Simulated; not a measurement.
# Magnetic state of SrFe2As2 from several starts

A self-consistent run ends on one state, which hangs on the start. Several orders of SrFe2As2 are therefore started and their energies compared.

Calculated with an electronic-structure code; PBEsol; plane-wave spin-polarised DFT, collinear, PAW, self-consistent single point; PAW set soft_1.

**1. The structure**

The structure is tetragonal, space group I4/mmm (No. 139). Conventional cell: a = 3.924 Å, b = 3.924 Å, c = 12.364 Å, α = 90.00°, β = 90.00°, γ = 90.00°. Nearest to Sr lie 8 As at 3.27 Å and 8 Fe at 3.66 Å. Nearest to Fe lie 4 As at 2.39 Å and 4 Fe at 2.77 Å and 4 Sr at 3.66 Å. As has 4 Fe at 2.39 Å and 4 Sr at 3.27 Å nearest. Farther neighbours are not listed.

**2. Order 1, typed as ferro ++**

The density is converged from the given moments; the state reached depends on that start.

All moments start parallel, the simplest order.

Input file input.yaml:

```yaml
crystal:
  lattice:
    - [-1.96215, 1.96215, 6.1822]
    - [1.96215, -1.96215, 6.1822]
    - [1.96215, 1.96215, -6.1822]
  atoms:
    - { symbol: Sr, position: [0.0, 0.0, 0.0] }
    - { symbol: Fe, position: [0.25, 0.75, 0.5], spin: 2.8 }
    - { symbol: Fe, position: [0.75, 0.25, 0.5], spin: 2.8 }
    - { symbol: As, position: [0.36, 0.36, 0.0] }
    - { symbol: As, position: [0.64, 0.64, 0.0] }
magnetization:
  spin_polarized: true
kpoints:
  mp_grid: { grid: [14, 14, 14] }
hamiltonian:
  xc: pbesol
  pseudopotentials: { kind: paw, paw: { folder: soft_1 }, xc_functional: pbe }
scf:
  occupations: { method: fermi_dirac, width: 0.1 }
  lower_state_search: "off"
checkpoint:
  write: ground.run
  compress: false
  write_wavefunctions: false
  write_every: 100000
```

Started as:

```
dft run input.yaml --threads 4 --pin off --max-ram 8192MiB --backend cpu --events-out ev --progress --plain --runs-dir out
```

Numbers of over 12 decimals in the logs are rounded to 6 here.

The log of the run:

```text
basis.fft_grid_basis auto: the FFT boxes are laid along the combinations [[1, 0, 1], [0, 1, 1], [0, 0, 1]] of the cell's own vectors, 3.924, 3.924 and 6.776 Å long. The dense box has 27×27×48 points. Along the cell's own vectors, as sized, it would have 48×48×48, 3.16 times as many. Of the 16 symmetry operations that the crystal satisfies within crystal.symmetry.tolerance (time reversal apart; of a slab, those that k [...]
Engine: dft, aarch64-unknown-linux-gnu
Pseudopotentials: kind: paw
Pseudopotential: Sr, paw, valence charge 10, recommended cutoff 420 eV (normal), soft_1/Sr.paw
Pseudopotential: Fe, paw, valence charge 16, recommended cutoff 420 eV (normal), soft_1/Fe.paw
Pseudopotential: As, paw, valence charge 15, recommended cutoff 420 eV (normal), soft_1/As.paw
Functional definition: PBEsol
  exchange = pbesol_x
  correlation = pbesol_c
Crystal: 5 atoms, lattice volume = 95.207 Å³
Basis set: ecut = 420 eV, 1897 PW (Γ), FFT grids on a1+a3, a2+a3, a3
Bands: 47, of which v1, the nominal top of the filled ones, is band 36 counted from 1 (35 counted from 0)
Symmetry: 16 space group operations
Space group: I4/mmm (ITA 139), of the structure as read, at distance tolerance 4.6e-5 Å
Magnetic group: BNS 139.531 (UNI 1191), of the structure as read, at distance tolerance 4.6e-5 Å
k-points: 244 of 2744
Non-local potential: Sr, projectors of the file, l = 0: 3, l = 1: 2, l = 2: 2
Non-local potential: Fe, projectors of the file, l = 0: 3, l = 1: 2, l = 2: 3, l = 3: 1
Non-local potential: As, projectors of the file, l = 0: 2, l = 1: 2, l = 2: 3, l = 3: 1
PAW form: soft (Blöchl's): semilocal exchange-correlation on the pseudo side does not see the compensation charge
PAW frozen core: Sr, regenerated for the run's functional, and the local potential with it (the file was generated under x = pbe(κ = 0.804, μ = 0.219515), c = pbe(β = 0.066725))
PAW frozen core: Fe, regenerated for the run's functional, and the local potential with it (the file was generated under x = pbe(κ = 0.804, μ = 0.219515), c = pbe(β = 0.066725))
PAW frozen core: As, regenerated for the run's functional, and the local potential with it (the file was generated under x = pbe(κ = 0.804, μ = 0.219515), c = pbe(β = 0.066725))
PAW one-centre angular grid: Sr, 110 points (default); XC on 64 Gauss nodes
PAW one-centre angular grid: Fe, 590 points (default); XC on 64 Gauss nodes
PAW one-centre angular grid: As, 590 points (default); XC on 64 Gauss nodes
Initial density: superposition of atomic densities (chi_scale 0.1, normalization cell, long waves kept (reshape's long-wave potential 0.03 eV rms))
Starting moments: Σ|m| = 5.6 μB on 2 of 5 sites
Initial wavefunctions: pseudopotential atomic-orbital guess
Functional: x = pbesol(κ = 0.804, μ = 0.123457), c = pbesol(β = 0.046)
SCF iter   1: F=—  HF=-22019.676789 eV  |F-HF|=—  |Δ(HF+E_count)|=         —  Δρ=8.14e-2 (↑2.72e-2 ↓8.14e-2)  dr2=9.88e0  dr2_m=1.78e0  M=3.539 μB ∫|m|=3.929 μB  β_m=0.30  ethr=3.10e-3  ⟨swp⟩=8.0  Hψ=103145  notcnv=0  defer=66
preconditioner: auto → Kerker (q_TF=auto, 2.604 Å⁻¹)  [metal: Δε(μ)=0.003 eV  Ē_g=9.682 eV  σ=0.100 eV  W_gap=0.01  n_scr=32 (ndim 8)  ℏωp=22.2 eV  f_vac=0.000  D(μ)=6.02/eV (n_scr^D=62)]
spin=Collinear: Kerker preconditioning applied to the charge; magnetization (m = ρ↑ − ρ↓) channel mixes plain (no charge-response kernel on spin).
SCF iter   2: F=—  HF=-22019.039211 eV  |F-HF|=—  |Δ(HF+E_count)|=   6.38e-1  Δρ=4.29e-2 (↑4.29e-2 ↓1.86e-2)  dr2=2.62e0  dr2_m=2.68e-1  M=4.296 μB ∫|m|=4.606 μB  β_m=0.30  ethr=3.10e-3  ⟨swp⟩=3.1  Hψ=42656  notcnv=0  defer=712
SCF iter   3: F=—  HF=-22018.780050 eV  |F-HF|=—  |Δ(HF+E_count)|=   2.59e-1  Δρ=2.47e-2 (↑2.21e-2 ↓2.47e-2)  dr2=1.06e0  dr2_m=3.24e-1  M=3.915 μB ∫|m|=4.286 μB  β_m=0.30  ethr=3.10e-3  ⟨swp⟩=2.5  Hψ=34308  notcnv=0  defer=667
SCF iter   4: F=—  HF=-22018.475268 eV  |F-HF|=—  |Δ(HF+E_count)|=   3.05e-1  Δρ=1.13e-2 (↑1.13e-2 ↓1.01e-2)  dr2=3.59e-2  dr2_m=9.29e-2  M=4.061 μB ∫|m|=4.403 μB  β_m=0.30  ethr=1.47e-3  ⟨swp⟩=3.4  Hψ=39802  notcnv=0  defer=676
SCF iter   5: F=—  HF=-22018.489307 eV  |F-HF|=—  |Δ(HF+E_count)|=   1.40e-2  Δρ=1.06e-2 (↑1.06e-2 ↓8.43e-3)  dr2=2.41e-2  dr2_m=7.48e-2  M=3.984 μB ∫|m|=4.346 μB  β_m=0.30  ethr=4.99e-5  ⟨swp⟩=2.2  Hψ=36976  notcnv=0  defer=664
SCF iter   6: F=—  HF=-22018.507528 eV  |F-HF|=—  |Δ(HF+E_count)|=   1.82e-2  Δρ=9.72e-3 (↑8.70e-3 ↓9.72e-3)  dr2=3.50e-3  dr2_m=7.35e-2  M=3.873 μB ∫|m|=4.256 μB  β_m=0.30  ethr=3.35e-5  ⟨swp⟩=2.0  Hψ=40513  notcnv=0  defer=664
SCF iter   7: F=—  HF=-22018.513337 eV  |F-HF|=—  |Δ(HF+E_count)|=   5.81e-3  Δρ=9.45e-3 (↑7.54e-3 ↓9.45e-3)  dr2=8.96e-3  dr2_m=6.25e-2  M=3.794 μB ∫|m|=4.192 μB  β_m=0.30  ethr=4.85e-6  ⟨swp⟩=2.4  Hψ=37754  notcnv=0  defer=664
SCF iter   8: F=—  HF=-22018.520791 eV  |F-HF|=—  |Δ(HF+E_count)|=   7.45e-3  Δρ=7.97e-3 (↑7.19e-3 ↓7.97e-3)  dr2=3.47e-3  dr2_m=5.00e-2  M=3.737 μB ∫|m|=4.141 μB  β_m=0.30  ethr=4.85e-6  ⟨swp⟩=2.5  Hψ=40380  notcnv=0  defer=665
SCF iter   9: F=—  HF=-22018.525206 eV  |F-HF|=—  |Δ(HF+E_count)|=   4.42e-3  Δρ=7.51e-3 (↑6.57e-3 ↓7.51e-3)  dr2=3.47e-3  dr2_m=4.30e-2  M=3.674 μB ∫|m|=4.086 μB  β_m=0.30  ethr=4.81e-6  ⟨swp⟩=2.1  Hψ=35973  notcnv=0  defer=665
SCF iter  10: F=—  HF=-22018.529835 eV  |F-HF|=—  |Δ(HF+E_count)|=   4.63e-3  Δρ=7.57e-3 (↑6.12e-3 ↓7.57e-3)  dr2=7.30e-3  dr2_m=4.04e-2  M=3.604 μB ∫|m|=4.023 μB  β_m=0.30  ethr=4.81e-6  ⟨swp⟩=1.3  Hψ=22418  notcnv=0  defer=665
[...]
spin-set hold was let go at iteration 30 (at or past its limit, not by a criterion on the site moments or on the charge that they waited for): the magnetisation degrees of freedom join the quasi-Newton model from the next iteration; the mixer history was flushed
[...]
SCF iter  35: F=—  HF=-22018.654062 eV  |F-HF|=—  |Δ(HF+E_count)|=   2.10e-2  Δρ=2.93e-3 (↑2.93e-3 ↓1.08e-3)  dr2=2.69e-3  dr2_m=2.85e-3  M=1.120 μB ∫|m|=1.345 μB  β_m=0.55  ethr=6.85e-8  ⟨swp⟩=4.7  Hψ=71144  notcnv=0  defer=685
SCF iter  36: F=—  HF=-22018.656045 eV  |F-HF|=—  |Δ(HF+E_count)|=   1.98e-3  Δρ=1.86e-3 (↑4.10e-4 ↓1.86e-3)  dr2=6.08e-3  dr2_m=8.42e-4  M=1.243 μB ∫|m|=1.499 μB  β_m=0.63  ethr=6.85e-8  ⟨swp⟩=3.1  Hψ=48682  notcnv=0  defer=682
SCF iter  37: F=—  HF=-22018.655862 eV  |F-HF|=—  |Δ(HF+E_count)|=   1.83e-4  Δρ=1.27e-3 (↑1.27e-3 ↓3.23e-4)  dr2=7.17e-4  dr2_m=4.72e-4  M=1.140 μB ∫|m|=1.363 μB  β_m=0.64  ethr=6.85e-8  ⟨swp⟩=3.3  Hψ=47075  notcnv=0  defer=682
SCF iter  38: F=—  HF=-22018.656139 eV  |F-HF|=—  |Δ(HF+E_count)|=   2.76e-4  Δρ=1.61e-4 (↑1.04e-4 ↓1.61e-4)  dr2=5.56e-5  dr2_m=3.01e-6  M=1.179 μB ∫|m|=1.407 μB  β_m=0.82  ethr=6.85e-8  ⟨swp⟩=2.4  Hψ=41111  notcnv=0  defer=682
SCF iter  39: F=—  HF=-22018.656135 eV  |F-HF|=—  |Δ(HF+E_count)|=   3.72e-6  Δρ=9.88e-5 (↑9.88e-5 ↓5.28e-5)  dr2=5.35e-6  dr2_m=3.67e-6  M=1.181 μB ∫|m|=1.411 μB  β_m=0.76  ethr=6.85e-8  ⟨swp⟩=2.7  Hψ=35930  notcnv=0  defer=686
SCF iter  40: F=—  HF=-22018.656136 eV  |F-HF|=—  |Δ(HF+E_count)|=   6.30e-7  Δρ=4.64e-5 (↑4.64e-5 ↓4.49e-5)  dr2=1.06e-5  dr2_m=6.10e-8  M=1.175 μB ∫|m|=1.404 μB  β_m=0.64  ethr=7.43e-9  ⟨swp⟩=2.0  Hψ=38178  notcnv=0  defer=686
SCF iter  41: F=—  HF=-22018.656135 eV  |F-HF|=—  |Δ(HF+E_count)|=   9.67e-7  Δρ=2.61e-5 (↑2.00e-5 ↓2.61e-5)  dr2=2.05e-6  dr2_m=1.63e-7  M=1.177 μB ∫|m|=1.406 μB  β_m=0.82  ethr=7.43e-9  ⟨swp⟩=2.0  Hψ=30358  notcnv=0  defer=686
iter 42 did not close the SCF: its close was put off for a magnetic moment that had not settled (scf_convergence_deferred on its scf_iter line)
SCF iter  42: F=-22018.656135 eV  HF=-22018.656135 eV  |F-HF|=1.95e-8  |Δ(HF+E_count)|=   3.20e-8  Δρ=6.09e-6 (↑2.47e-6 ↓6.09e-6)  dr2=3.95e-8  dr2_m=8.25e-9  M=1.178 μB ∫|m|=1.407 μB  β_m=0.91  ethr=1.39e-10  ⟨swp⟩=2.1  Hψ=63607  notcnv=0
SCF iter  43: F=-22018.656135 eV  HF=-22018.656135 eV  |F-HF|=2.58e-9  |Δ(HF+E_count)|=   9.90e-9  Δρ=1.44e-6 (↑1.30e-6 ↓1.44e-6)  dr2=3.54e-9  dr2_m=5.18e-10  M=1.178 μB ∫|m|=1.407 μB  ethr=5.49e-11  ⟨swp⟩=1.1  Hψ=49907  notcnv=0
SCF 1 converged in 43 iterations: F = -22018.656135 eV  dr2 = 3.54e-9
  greatest PAW one-centre occupation: 1.000 electrons in one spin orbital (limit 2), on the Fe atom at site 2 (counted from 0), in its partial waves of l = 1
SCF converged after 43 iterations
Magnetization: 1.1780 μB (36.5890 up, 35.4110 down)
Absolute magnetization: 1.4064 μB (∫|ρ↑−ρ↓|, with the PAW one-centre terms)
Spin contamination: 0.0295 ħ² per cell (⟨S²⟩ above its minimum at these occupations)
Per-site moments (μB) at R_I (Å): [(0.0025715, 1.349101), (0.609297, 0.984818), (0.609297, 0.984818), (-0.030203, 0.984818), (-0.030203, 0.984818)]
Free energy (F): -22018.656135 eV
Harris-Foulkes:  -22018.656135 eV  (|F-HF|=2.58e-9)
Internal energy: -22018.493425 eV  (E = F + TS)
E sigma→0 (E₀):  -22018.574780 eV
Entropy (-TS):   -0.162710 eV (-32.542 meV/atom)
Fermi energy:    12.009856 eV
--- Per-component energies (eV) ---
  E_band       = -1097.083058
  E_kinetic    = 1093.341220
  E_local      = -11683.192494  (includes V_loc(G=0)·N_el)
  E_nonlocal   = 35.334144
  E_hartree    = 5483.571235
  E_xc         = -533.977070
  E_vxc        = -587.074193  (∫ρ·V_xc dr)
  E_paw        = -9285.952510  (= ΣΔE_a)
  E_vpaw       = -922.636332  (= ΣTr[D̂ρ^β])
  E_aug_tail   = -0.002086  (compensation charges beyond the density's cutoff)
  E_ewald      = -7130.041476
  E_core_change = 2.425612  (= ΣΔE_core)
  E_smearing   = -0.162710  (= −TS)
  E_closure    = 0.000000  (closes the sum)
  Σ components = -22018.656135   (vs F -22018.656135, Δ=0.00e0)
```

Elapsed: 2.3 min, on 4 threads of Arm Neoverse V1, shared host; peak memory 1.4 GiB; 8.9 min of CPU time.

Site moment by atom:

| atom | site moment (μB) |
| --- | --- |
| Sr1 | 0.003 |
| Fe2 | 0.609 |
| Fe3 | 0.609 |
| As4 | -0.030 |
| As5 | -0.030 |

The run ends ferromagnetic, with moments up to 0.609 μB.

**3. Start 2: antiferro +−**

Opposed moments come next; the k mesh has the same density, so that energies compare.

input.yaml, as its differences from that of step 2:

```diff
@@ -8,3 +8,3 @@
     - { symbol: Fe, position: [0.25, 0.75, 0.5], spin: 2.8 }
-    - { symbol: Fe, position: [0.75, 0.25, 0.5], spin: 2.8 }
+    - { symbol: Fe, position: [0.75, 0.25, 0.5], spin: -2.8 }
     - { symbol: As, position: [0.36, 0.36, 0.0] }
```

The log of the run:

```text
[...]
Crystal: 5 atoms, lattice volume = 95.207 Å³
Basis set: ecut = 420 eV, 1897 PW (Γ), FFT grids on a1+a3, a2+a3, a3
Bands: 47, of which v1, the nominal top of the filled ones, is band 36 counted from 1 (35 counted from 0)
Symmetry: 8 space group operations
[...]
k-points: 244 of 2744 (time reversal used)
[...]
Starting moments: Σ|m| = 5.6 μB on 2 of 5 sites
Starting magnetic order: antiferromagnet; an inversion exchanges its spin sublattices: spin-degenerate at every k-point
[...]
SCF iter   1: F=—  HF=-22019.955401 eV  |F-HF|=—  |Δ(HF+E_count)|=         —  Δρ=6.56e-2 (↑6.56e-2 ↓6.56e-2)  dr2=1.11e1  dr2_m=2.14e0  M=0.000 μB ∫|m|=3.809 μB  β_m=0.30  ethr=3.10e-3  ⟨swp⟩=7.6  Hψ=103502  notcnv=0  defer=140
[...]
SCF iter   6: F=—  HF=-22018.744240 eV  |F-HF|=—  |Δ(HF+E_count)|=   4.37e-3  Δρ=9.18e-3 (↑4.52e-3 ↓9.18e-3)  dr2=1.57e-1  dr2_m=1.54e-2  M=-0.113 μB ∫|m|=4.248 μB  β_m=0.30  ethr=4.27e-5  ⟨swp⟩=2.8  Hψ=41418  notcnv=0  defer=680
[...]
spin-set hold released at iteration 6 (site moments contracting): the magnetisation degrees of freedom join the quasi-Newton model from the next iteration; the mixer history was flushed
SCF iter   7: F=—  HF=-22018.791891 eV  |F-HF|=—  |Δ(HF+E_count)|=   4.77e-2  Δρ=2.53e-2 (↑2.53e-2 ↓1.82e-2)  dr2=1.71e0  dr2_m=9.56e-2  M=0.366 μB ∫|m|=4.195 μB  β_m=0.11  ethr=4.27e-5  ⟨swp⟩=2.0  Hψ=44511  notcnv=0  defer=687  recentre
[...]
SCF iter  24: F=-22018.753416 eV  HF=-22018.753416 eV  |F-HF|=2.78e-8  |Δ(HF+E_count)|=   1.96e-9  Δρ=3.29e-6 (↑3.29e-6 ↓1.84e-6)  dr2=2.84e-8  dr2_m=1.40e-9  M=0.000 μB ∫|m|=3.766 μB  ethr=1.39e-10  ⟨swp⟩=2.0  Hψ=42562  notcnv=0
SCF 1 converged in 24 iterations: F = -22018.753416 eV  dr2 = 2.84e-8
[...]
SCF converged after 24 iterations
Magnetization: 0.0000 μB (36.0000 up, 36.0000 down)
Absolute magnetization: 3.7682 μB (∫|ρ↑−ρ↓|, with the PAW one-centre terms)
[...]
Per-site moments (μB) at R_I (Å): [(2.858269978938252e-7, 1.349101), (1.671968, 0.984818), (-1.671937, 0.984818), (-7.305996335936869e-7, 0.984818), (-7.305996338567653e-7, 0.984818)]
Free energy (F): -22018.753416 eV
[...]
Internal energy: -22018.595115 eV  (E = F + TS)
E sigma→0 (E₀):  -22018.674266 eV
Entropy (-TS):   -0.158301 eV (-31.660 meV/atom)
Fermi energy:    12.108946 eV
[...]
```

Run time: 2.1 min. Hardware: 4 threads; peak memory 1.5 GiB; 8.3 min of CPU time.

Site moment by atom:

```
atom  site moment (μB)
 Sr1              0.00
 Fe2              1.67
 Fe3             -1.67
 As4              0.00
 As5              0.00
```

The run ends antiferromagnetic, with moments up to 1.67 μB, 19.5 meV an atom below the first run in free energy.

**4. Start 3: antiferro q=(1/2,1/2,1/2) +−−+**

Wavevectors q are in fractions of the reciprocal vectors of the first cell as typed.

This order needs a doubled cell of 10 atoms.

input.yaml, the sections that differ from step 3:

```yaml
crystal:
  lattice:
    - [-3.9243, 3.9243, 12.3644]
    - [0.0, 0.0, 12.3644]
    - [0.0, 3.9243, 0.0]
  atoms:
    - { symbol: Sr, position: [0.0, 0.0, 0.0] }
    - { symbol: Sr, position: [0.5, 0.0, 0.0] }
    - { symbol: Fe, position: [0.5, 0.75, 0.5], spin: 2.8 }
    - { symbol: Fe, position: [0.0, 0.75, 0.5], spin: -2.8 }
    - { symbol: Fe, position: [0.0, 0.25, 0.5], spin: -2.8 }
    - { symbol: Fe, position: [0.5, 0.25, 0.5], spin: 2.8 }
    - { symbol: As, position: [0.0, 0.36, 0.0] }
    - { symbol: As, position: [0.5, 0.36, 0.0] }
    - { symbol: As, position: [0.0, 0.64, 0.0] }
    - { symbol: As, position: [0.5, 0.64, 0.0] }
kpoints:
  mp_grid: { grid: [7, 14, 14] }
# magnetization, hamiltonian, scf, checkpoint: as in step 3
```

The log of the run:

```text
[...]
Crystal: 10 atoms, lattice volume = 190.413 Å³
Basis set: ecut = 420 eV, 3769 PW (Γ)
Bands: 94, of which v1, the nominal top of the filled ones, is band 72 counted from 1 (71 counted from 0)
Symmetry: 16 space group operations
[...]
k-points: 144 of 1372
[...]
Starting moments: Σ|m| = 11.2 μB on 4 of 10 sites
[...]
Free energy (F): -44037.458619 eV
[...]
Internal energy: -44037.120803 eV  (E = F + TS)
E sigma→0 (E₀):  -44037.289711 eV
Entropy (-TS):   -0.337816 eV (-33.782 meV/atom)
Fermi energy:    12.087799 eV
[...]
[key lines of the parts left out:]
SCF converged after 17 iterations
Magnetization: 0.0000 μB (72.0000 up, 72.0000 down)
```

Elapsed: 81 s, on 4 threads; peak memory 2.8 GiB; 5.3 min of CPU time.

Site moment by atom:

```csv
atom,site moment (μB)
Sr1,0.00
Sr2,0.00
Fe3,1.62
Fe4,-1.62
Fe5,-1.62
Fe6,1.62
As7,0.00
As8,0.00
As9,0.00
As10,0.00
```

The run ends antiferromagnetic, with moments up to 1.62 μB, 14.6 meV an atom below the first run in free energy.

[end of part 1 of 2]

[Logs and program files are shortened in this print: banners, set-up blocks, solver, clock and traceback lines can be left out without a mark of their own.]

[Logs are printed without paths, hosts, clocks, repeated set-up lines and the standing remarks that a program may print on its own settings, such as how far it seeks lower states.]

[Hosts, paths, dates, database ids (printed as entryN), source tags and the programs' standing remarks are cut or masked in the printed files.]

[Where a cell is said to come from a database of computed structures, the database is the Materials Project.]
